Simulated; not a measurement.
## The antisite Sr_Al in SrAl2S4 (Cccm) at charge −1

How does the lattice of SrAl2S4 (Cccm) respond to Sr_Al at charge −1, and which states lie at the filling edge? The model is a cell of 56 host atoms with 1 Al taken out and 1 Sr put in.

Main program and level: unnamed code; plane-wave PAW DFT, PBEsol; relaxation and single points of a defect supercell at fixed charge in a uniform background.

## (1) The starting structure

The cell holds 56 atoms: 9 Sr, 15 Al and 32 S. Cell: a = 14.695 Å, b = 11.978 Å, c = 11.937 Å, α = 75.8°, β = 52.2°, γ = 52.0°. It derives from SrAl2S4 (space group Cccm). Nearest the centre at fractional (0.619, 0.381, 0.620): Sr12 at 0.00 Å, S31 at 2.25 Å, S54 at 2.27 Å, S48 at 2.27 Å, S28 at 2.29 Å, Al14 at 2.95 Å, Al15 at 2.98 Å, S26 at 3.71 Å. The cell carries charge −1.

Known beforehand: the electronic dielectric constant, (5.15, 4.65, 4.64), and the static one, (9.32, 8.46, 7.92), from a response run on this crystal (DFPT, PBEsol) at that run's own cell.

The cell's shortest repeat is 11.8 Å.

## (2) Relaxing the atoms, PBEsol

Random displacements of about 0.05 Å break the site symmetry at the start, so that the relaxation can reach a distorted minimum if there is one. Forces are taken at one point at (¼, ¼, ¼). The cell holds 1 electron more than the neutral one, with a uniform background that keeps it neutral on the whole.

qm1.relax/input.yaml

```yaml
crystal:
  lattice:
    - [0.0, 10.36681709, 10.41477452]
    - [5.91708563, 0.0, 10.41477452]
    - [5.91708563, 10.36681709, 0.0]
  atoms:
    - { symbol: Sr, position: [0.375, 0.875, 0.125] }
    - { symbol: Sr, position: [0.375, 0.875, 0.625] }
    - { symbol: Sr, position: [0.875, 0.375, 0.125] }
    - { symbol: Sr, position: [0.875, 0.375, 0.625] }
    - { symbol: Sr, position: [0.125, 0.625, 0.375] }
    - { symbol: Sr, position: [0.125, 0.625, 0.875] }
    - { symbol: Sr, position: [0.625, 0.125, 0.375] }
    - { symbol: Sr, position: [0.625, 0.125, 0.875] }
    - { symbol: Al, position: [0.11860939, 0.88139061, 0.11981368] }
    - { symbol: Al, position: [0.11860939, 0.88139061, 0.61981368] }
    - { symbol: Al, position: [0.61860939, 0.38139061, 0.11981368] }
    - { symbol: Sr, position: [0.61860939, 0.38139061, 0.61981368] }
    - { symbol: Al, position: [0.38139061, 0.61860939, 0.38018632] }
    - { symbol: Al, position: [0.38139061, 0.61860939, 0.88018632] }
    - { symbol: Al, position: [0.88139061, 0.11860939, 0.38018632] }
    - { symbol: Al, position: [0.88139061, 0.11860939, 0.88018632] }
    - { symbol: Al, position: [0.36981368, 0.13018632, 0.36860939] }
    - { symbol: Al, position: [0.36981368, 0.13018632, 0.86860939] }
    - { symbol: Al, position: [0.86981368, 0.63018632, 0.36860939] }
    - { symbol: Al, position: [0.86981368, 0.63018632, 0.86860939] }
    - { symbol: Al, position: [0.13018632, 0.36981368, 0.13139061] }
    - { symbol: Al, position: [0.13018632, 0.36981368, 0.63139061] }
    - { symbol: Al, position: [0.63018632, 0.86981368, 0.13139061] }
    - { symbol: Al, position: [0.63018632, 0.86981368, 0.63139061] }
    - { symbol: S, position: [0.32363615, 0.67636385, 0.09106717] }
    - { symbol: S, position: [0.32363615, 0.67636385, 0.59106717] }
    - { symbol: S, position: [0.82363615, 0.17636385, 0.09106717] }
    - { symbol: S, position: [0.82363615, 0.17636385, 0.59106717] }
    - { symbol: S, position: [0.17636385, 0.82363615, 0.40893283] }
    - { symbol: S, position: [0.17636385, 0.82363615, 0.90893283] }
    - { symbol: S, position: [0.67636385, 0.32363615, 0.40893283] }
    - { symbol: S, position: [0.67636385, 0.32363615, 0.90893283] }
    - { symbol: S, position: [0.34106717, 0.15893283, 0.07363615] }
    - { symbol: S, position: [0.34106717, 0.15893283, 0.57363615] }
    - { symbol: S, position: [0.84106717, 0.65893283, 0.07363615] }
    - { symbol: S, position: [0.84106717, 0.65893283, 0.57363615] }
    - { symbol: S, position: [0.15893283, 0.34106717, 0.42636385] }
    - { symbol: S, position: [0.15893283, 0.34106717, 0.92636385] }
    - { symbol: S, position: [0.65893283, 0.84106717, 0.42636385] }
    - { symbol: S, position: [0.65893283, 0.84106717, 0.92636385] }
    - { symbol: S, position: [0.41743096, 0.91743096, 0.33256904] }
    - { symbol: S, position: [0.41743096, 0.91743096, 0.83256904] }
    - { symbol: S, position: [0.91743096, 0.41743096, 0.33256904] }
    - { symbol: S, position: [0.91743096, 0.41743096, 0.83256904] }
    - { symbol: S, position: [0.08256904, 0.08256904, 0.16743096] }
    - { symbol: S, position: [0.08256904, 0.08256904, 0.66743096] }
    - { symbol: S, position: [0.58256904, 0.58256904, 0.16743096] }
    - { symbol: S, position: [0.58256904, 0.58256904, 0.66743096] }
    - { symbol: S, position: [0.08256904, 0.58256904, 0.16743096] }
    - { symbol: S, position: [0.08256904, 0.58256904, 0.66743096] }
    - { symbol: S, position: [0.58256904, 0.08256904, 0.16743096] }
    - { symbol: S, position: [0.58256904, 0.08256904, 0.66743096] }
    - { symbol: S, position: [0.41743096, 0.41743096, 0.33256904] }
    - { symbol: S, position: [0.41743096, 0.41743096, 0.83256904] }
    - { symbol: S, position: [0.91743096, 0.91743096, 0.33256904] }
    - { symbol: S, position: [0.91743096, 0.91743096, 0.83256904] }
  host:
    repeats: [1, 1, 1]
    atoms:
      - { symbol: Sr, position: [0.375, 0.875, 0.125] }
      - { symbol: Sr, position: [0.375, 0.875, 0.625] }
      # ... 54 more atoms of the perfect host
total_charge: -1
basis:
  ecutwfc: 420
  xc_grid: 2
hamiltonian:
  xc: pbesol
kpoints:
  mp_grid: { grid: [1, 1, 1], shift: [0.25, 0.25, 0.25] }
scf:
  occupations: { method: fixed }
  max_iter: 60
output:
  forces: true
  charged_corrections:
    epsilon: [5.15, 4.65, 4.64]
    static_epsilon: [9.32, 8.46, 7.92]
    defect_position: [0.618609, 0.381391, 0.619814]
relax:
  f_tol: 0.02
  max_steps: 80
  random_displacement: { amplitude: 0.05, seed: 6391 }
checkpoint:
  write: "../qm1.relax.run"
  compress: false
  write_wavefunctions: true
  write_every: 100000
```

Run with:

```console
dft run input.yaml --threads 4 --pin off --max-ram 7536MiB --backend cpu --events-out ev --progress --plain --runs-dir out
```

Numbers of over 12 decimals in the logs are rounded to 6 here.

What it wrote:

```text
[... repeated set-up lines and file paths are left out, and long positions are rounded to six places ...]
Engine: dft, aarch64-unknown-linux-gnu
Pseudopotentials: kind: paw
Pseudopotential: Sr, paw, valence charge 10, recommended cutoff 420 eV (normal), Sr.paw
Pseudopotential: Al, paw, valence charge 3, recommended cutoff 420 eV (normal), Al.paw
Pseudopotential: S, paw, valence charge 6, recommended cutoff 420 eV (normal), S.paw
Functional definition: PBEsol
  exchange = pbesol_x
  correlation = pbesol_c
Crystal: 56 atoms, lattice volume = 1277.713 Å³
Basis set: ecut = 420 eV, 24919 PW (Γ), exchange–correlation on 200×162×160 points (8 copies of the dense FFT grid, shifted against one another)
Bands: 220, of which v1, the nominal top of the filled ones, is band 164 counted from 1 (163 counted from 0)
Symmetry: 1 space group operations
k-points: 1
Non-local potential: Sr, projectors of the file, l = 0: 3, l = 1: 2, l = 2: 2
Non-local potential: Al, projectors of the file, l = 0: 2, l = 1: 2, l = 2: 1
Non-local potential: S, projectors of the file, l = 0: 2, l = 1: 2, l = 2: 2
PAW form: soft (Blöchl's): semilocal exchange-correlation on the pseudo side does not see the compensation charge
PAW frozen core: Sr, regenerated for the run's functional, and the local potential with it (the file was generated under x = pbe(κ = 0.804, μ = 0.219515), c = pbe(β = 0.066725))
PAW frozen core: Al, regenerated for the run's functional, and the local potential with it (the file was generated under x = pbe(κ = 0.804, μ = 0.219515), c = pbe(β = 0.066725))
PAW frozen core: S, regenerated for the run's functional, and the local potential with it (the file was generated under x = pbe(κ = 0.804, μ = 0.219515), c = pbe(β = 0.066725))
PAW one-centre angular grid: Sr, 110 points (default); XC on 64 Gauss nodes
PAW one-centre angular grid: Al, 110 points (default); XC on 64 Gauss nodes
PAW one-centre angular grid: S, 110 points (default); XC on 64 Gauss nodes
Initial density: superposition of atomic densities (neutral atoms scaled as one to the charged cell's electrons: chi_scale 0, normalization atom), corrected by the library's trained network
Initial wavefunctions: pseudopotential atomic-orbital guess
Functional: x = pbesol(κ = 0.804, μ = 0.123457), c = pbesol(β = 0.046)
SCF iter   1: F=—  HF=-67685.479410 eV  |F-HF|=—  |Δ(HF+E_count)|=         —  Δρ=4.80e-3  dr2=4.59e-1  ethr=1.77e-3  ⟨swp⟩=9.0  Hψ=800  notcnv=0  defer=53
preconditioner: auto → Resta (q_TF=auto, 2.175 Å⁻¹)  ε∞=3.5  [insulator: Δε(μ)=3.051 eV  Ē_g=11.622 eV  n_scr=192 (ndim 8)  ℏωp=18.3 eV  f_vac=0.037  ε∞_Penn≈3.5]
SCF iter   2: F=—  HF=-67685.359048 eV  |F-HF|=—  |Δ(HF+E_count)|=   1.20e-1  Δρ=1.89e-3  dr2=6.44e-2  ethr=1.40e-4  ⟨swp⟩=2.0  Hψ=329  notcnv=0  defer=54
SCF iter   3: F=—  HF=-67685.349145 eV  |F-HF|=—  |Δ(HF+E_count)|=   9.90e-3  Δρ=5.18e-4  dr2=3.64e-3  ethr=1.96e-5  ⟨swp⟩=3.0  Hψ=315  notcnv=0  defer=54
SCF iter   4: F=—  HF=-67685.351584 eV  |F-HF|=—  |Δ(HF+E_count)|=   2.44e-3  Δρ=1.11e-4  dr2=2.75e-4  ethr=1.11e-6  ⟨swp⟩=2.0  Hψ=327  notcnv=0  defer=54
SCF iter   5: F=—  HF=-67685.351837 eV  |F-HF|=—  |Δ(HF+E_count)|=   2.53e-4  Δρ=3.80e-5  dr2=4.76e-5  ethr=8.37e-8  ⟨swp⟩=2.0  Hψ=267  notcnv=0  defer=54
SCF iter   6: F=-67685.351911 eV  HF=-67685.351893 eV  |F-HF|=1.75e-5  |Δ(HF+E_count)|=   5.62e-5  Δρ=1.66e-5  dr2=9.27e-6  ethr=3.05e-9  ⟨swp⟩=5.0  Hψ=774  notcnv=0
SCF 1 converged in 6 iterations: F = -67685.351911 eV  dr2 = 9.27e-6
  greatest PAW one-centre occupation: 0.989 electrons in one spin orbital (limit 2), on the Sr atom at site 11 (counted from 0), in its partial waves of l = 0
relax step   1: F+E_penalty+E_count = -67685.35191102 eV  Δ(F+E_penalty+E_count) = +0.000e0 eV  max|allowed force component| = 5.896e0 eV/Å  Δτ_max = 0.0000 Å  (6 SCF iters, dr2 threshold 1.00e-5 eV, accepted)
[... the SCF cycles and remarks between the steps are left out from here to the last step ...]
relax step   2: F+E_penalty+E_count = -67688.83330953 eV  Δ(F+E_penalty+E_count) = -3.481e0 eV  max|allowed force component| = 2.430e0 eV/Å  Δτ_max = 0.1949 Å  (5 SCF iters, dr2 threshold 1.00e-4 eV, accepted)
relax step   3: F+E_penalty+E_count = -67690.36476331 eV  Δ(F+E_penalty+E_count) = -1.531e0 eV  max|allowed force component| = 7.220e-1 eV/Å  Δτ_max = 0.1946 Å  (5 SCF iters, dr2 threshold 1.00e-4 eV, accepted)
relax step   4: F+E_penalty+E_count = -67690.77287488 eV  Δ(F+E_penalty+E_count) = -4.081e-1 eV  max|allowed force component| = 2.962e-1 eV/Å  Δτ_max = 0.1940 Å  (5 SCF iters, dr2 threshold 4.60e-5 eV, accepted)
relax step   5: F+E_penalty+E_count = -67690.90230648 eV  Δ(F+E_penalty+E_count) = -1.294e-1 eV  max|allowed force component| = 2.658e-1 eV/Å  Δτ_max = 0.2000 Å  (6 SCF iters, dr2 threshold 7.74e-6 eV, accepted)
relax step   6: F+E_penalty+E_count = -67690.90314451 eV  Δ(F+E_penalty+E_count) = -8.380e-4 eV  max|allowed force component| = 2.679e-1 eV/Å  Δτ_max = 0.2000 Å  (5 SCF iters, dr2 threshold 1.19e-5 eV, accepted)
relax step   7: F+E_penalty+E_count = -67690.93770038 eV  Δ(F+E_penalty+E_count) = -3.456e-2 eV  max|allowed force component| = 7.762e-2 eV/Å  Δτ_max = 0.0771 Å  (4 SCF iters, dr2 threshold 5.78e-5 eV, accepted)
relax step   8: F+E_penalty+E_count = -67690.93942803 eV  Δ(F+E_penalty+E_count) = -1.728e-3 eV  max|allowed force component| = 4.477e-2 eV/Å  Δτ_max = 0.0274 Å  (6 SCF iters, dr2 threshold 5.06e-7 eV, accepted)
SCF iter   1: F=—  HF=-67690.941013 eV  |F-HF|=—  |Δ(HF+E_count)|=         —  Δρ=4.88e-4  dr2=4.47e-3  ethr=1.03e-5  ⟨swp⟩=6.0  Hψ=435  notcnv=0  defer=54
SCF iter   2: F=—  HF=-67690.940184 eV  |F-HF|=—  |Δ(HF+E_count)|=   8.29e-4  Δρ=2.50e-4  dr2=8.81e-4  ethr=1.36e-6  ⟨swp⟩=2.0  Hψ=377  notcnv=0  defer=54
SCF iter   3: F=—  HF=-67690.940007 eV  |F-HF|=—  |Δ(HF+E_count)|=   1.78e-4  Δρ=5.40e-5  dr2=3.29e-5  ethr=2.69e-7  ⟨swp⟩=2.0  Hψ=324  notcnv=0  defer=53
SCF iter   4: F=—  HF=-67690.941123 eV  |F-HF|=—  |Δ(HF+E_count)|=   1.12e-3  Δρ=1.16e-5  dr2=2.42e-6  ethr=1.00e-8  ⟨swp⟩=2.0  Hψ=312  notcnv=0  defer=53
SCF iter   5: F=—  HF=-67690.941125 eV  |F-HF|=—  |Δ(HF+E_count)|=   2.12e-6  Δρ=3.39e-6  dr2=2.60e-7  ethr=7.37e-10  ⟨swp⟩=2.0  Hψ=265  notcnv=0  defer=53
SCF iter   6: F=-67690.941126 eV  HF=-67690.941126 eV  |F-HF|=7.11e-8  |Δ(HF+E_count)|=   5.63e-7  Δρ=1.36e-6  dr2=5.52e-8  ethr=3.05e-11  ⟨swp⟩=5.0  Hψ=779  notcnv=0
SCF 9 converged in 6 iterations: F = -67690.941126 eV  dr2 = 5.52e-8
relax step   9: F+E_penalty+E_count = -67690.94112575 eV  Δ(F+E_penalty+E_count) = -1.698e-3 eV  max|allowed force component| = 1.672e-2 eV/Å  Δτ_max = 0.0184 Å  (6 SCF iters, accepted)
NSCF: frozen V_eff on 1 k-points
the band table was solved once a step of the walk had ended and its energy, with any forces and stress, was formed, with the checks that follow a solve (1226 applications of the Hamiltonian). They found nothing against the state; [...]
SCF converged after 6 iterations
Free energy (F): -67690.941126 eV
Harris-Foulkes:  -67690.941126 eV  (|F-HF|=7.11e-8)
Internal energy: -67690.941126 eV  (E = F + TS)
E sigma→0 (E₀):  -67690.941126 eV
Fermi energy:    5.038364 eV
--- Per-component energies (eV) ---
  E_band       = -1030.727880
  E_kinetic    = 6031.395568
  E_local      = -10927.957146  (includes V_loc(G=0)·N_el)
  E_nonlocal   = 2899.514020
  E_hartree    = 3146.163553
  E_xc         = -5248.773583
  E_vxc        = -4734.876942  (∫ρ·V_xc dr)
  E_paw        = -49318.367485  (= ΣΔE_a)
  E_vpaw       = -591.130753  (= ΣTr[D̂ρ^β])
  E_aug_tail   = 0.000000  (compensation charges beyond the density's cutoff)
  E_ewald      = -14276.394643
  E_core_change = 3.478590  (= ΣΔE_core)
  E_smearing   = -0.000000  (= −TS)
  E_closure    = 0.000000  (closes the sum)
  E_deformation_potential = -12.514571  (in the stress; not in F)
  Σ components = -67690.941126   (vs F -67690.941126, Δ=0.00e0)
--- Forces (eV/Å), atoms counted from 1 ---
  atom   1  Sr    -0.00422563     0.00221446    -0.00174155
  atom   2  Sr    -0.00562834     0.00668835    -0.00673933
  [... 1 atom left out ...]
  atom   4  Sr     0.00259313    -0.00136086    -0.00120418
  [... 3 atoms left out ...]
  atom   8  Sr     0.00372476    -0.00187056     0.00000426
  [... 3 atoms left out ...]
  atom  12  Sr    -0.01418499    -0.01671631    -0.00216203
  [... 1 atom left out ...]
  atom  14  Al     0.01325445    -0.00314096    -0.00099500
  atom  15  Al     0.01181199    -0.00670918    -0.00054374
  [... 10 atoms left out ...]
  atom  26  S      0.00473699    -0.00429224     0.00033048
  [... 1 atom left out ...]
  atom  28  S     -0.00207795     0.01159845     0.00060187
  [... 2 atoms left out ...]
  atom  31  S      0.00321469     0.00859941     0.00011201
  [... 16 atoms left out ...]
  atom  48  S      0.00609095     0.00409752     0.00767013
  [... 5 atoms left out ...]
  atom  54  S      0.00352855     0.00429046    -0.00376857
  [... 2 atoms left out ...]
  max |Σ_I F_I| component: 6.31e-5 eV/Å
--- Charged-cell corrections in eV (Makov–Payne, q = -1.000 e, ε = [9.320, 8.460, 7.920]) ---
  F (periodic)     = -67690.941126  (uncorrected; the corrections below are reported, never added to it)
  E_corr1          = +0.223219  (monopole, q²α_M/2ε̄L, of the cell on which ε is isotropic)
  F Makov-Payne    = -67690.717907  (F + E_corr1; no measured alignment; for a localised charge, not one spread in a band: unchecked)
  no potential alignment in this run, which stands beside a crystal: run the host's input off dft write-host-input, and read the two finished runs by dft place-levels (neither reads a slab, a wire or a sheet, whose cell leaves a vacuum)
--- Band table (eV) ---
  k-point 0: bands = ["-28.9466", "-28.9463", "-28.9103", "-28.9096", [... 212 left out ...] "10.8387", "10.9163", "10.9354", "10.9770"]
--- Relaxed structure (9 steps of the walk, 9 accepted, 0 SCFs on fresh bases) ---
  F+E_penalty+E_count = -67690.94112575 eV   max|allowed force component| = 1.672e-2 eV/Å
  atoms:
    - { symbol: Sr, position: [0.378089, 0.874046, 0.124201] }
    - { symbol: Sr, position: [0.367289, 0.881286, 0.640534] }
    [... 1 atom left out ...]
    - { symbol: Sr, position: [0.865846, 0.376696, 0.625425] }
    [... 3 atoms left out ...]
    - { symbol: Sr, position: [0.623029, 0.133281, 0.868419] }
    [... 3 atoms left out ...]
    - { symbol: Sr, position: [0.577799, 0.420807, 0.603239] }
    [... 1 atom left out ...]
    - { symbol: Al, position: [0.379246, 0.619852, 0.897045] }
    - { symbol: Al, position: [0.887264, 0.112678, 0.379818] }
    [... 10 atoms left out ...]
    - { symbol: S, position: [0.328910, 0.670383, 0.590029] }
    [... 1 atom left out ...]
    - { symbol: S, position: [0.829293, 0.170288, 0.587151] }
    [... 2 atoms left out ...]
    - { symbol: S, position: [0.717096, 0.282727, 0.347654] }
    [... 16 atoms left out ...]
    - { symbol: S, position: [0.566219, 0.615586, 0.701740] }
    [... 5 atoms left out ...]
    - { symbol: S, position: [0.382850, 0.433030, 0.885664] }
    [... 2 atoms left out ...]
```

It took 78 s on 4 threads of Arm Neoverse V2, shared host; peak memory 1.9 GiB; 5 min of CPU time.

Relaxation path:

| step | energy less that of the first step (eV) | largest force component (eV/Å) |
| --- | --- | --- |
| 1 | 0.0000 | 5.8961 |
| 2 | -3.4814 | 2.4304 |
| 3 | -5.0129 | 0.7220 |
| 4 | -5.4210 | 0.2962 |
| 5 | -5.5504 | 0.2658 |
| 6 | -5.5512 | 0.2679 |
| 7 | -5.5858 | 0.0776 |
| 8 | -5.5875 | 0.0448 |
| 9 | -5.5892 | 0.0167 |

The atoms that moved most (Å, from the sites as typed, ahead of the random displacement, the mean shift of all atoms taken out):

| atom | dx | dy | dz | length |
| --- | --- | --- | --- | --- |
| S31 | -0.604 | -0.214 | 0.005 | 0.640 |
| Sr12 | 0.136 | -0.596 | -0.008 | 0.611 |
| S54 | 0.408 | 0.191 | -0.191 | 0.489 |
| S48 | 0.399 | 0.186 | 0.180 | 0.476 |
| S27 | -0.270 | -0.086 | 0.000 | 0.284 |
| Sr7 | -0.212 | -0.006 | 0.000 | 0.212 |
| Sr3 | -0.212 | -0.007 | 0.005 | 0.212 |
| Al16 | -0.115 | -0.165 | 0.002 | 0.202 |

The largest force component ends at 0.0167 eV/Å, within the tolerance of 0.02 eV/Å. The energy fell by 5.59 eV, counted from the randomly displaced start.

Neighbours of Sr12 at the end:

| atom | distance (Å) |
| --- | --- |
| S31 | 2.623 |
| S48 | 2.732 |
| S54 | 2.736 |
| S28 | 2.906 |
| S26 | 3.056 |
| Al14 | 3.079 |
| Al15 | 3.269 |
| S52 | 3.842 |
| S43 | 3.855 |

[end of part 1 of 2]

[Logs are printed without paths, hosts, clocks, repeated set-up lines and the standing remarks that a program may print on its own settings, such as how far it seeks lower states.]

[Hosts, paths, dates, database ids (printed as entryN), source tags and the programs' standing remarks are cut or masked in the printed files.]

[A defect's name tells the site on which it was built; relaxed atoms can leave that site.]

[For some hosts the program warned that the k-mesh of the response run may be too coarse for force constants and the static dielectric constant; such warnings are not shown here.]
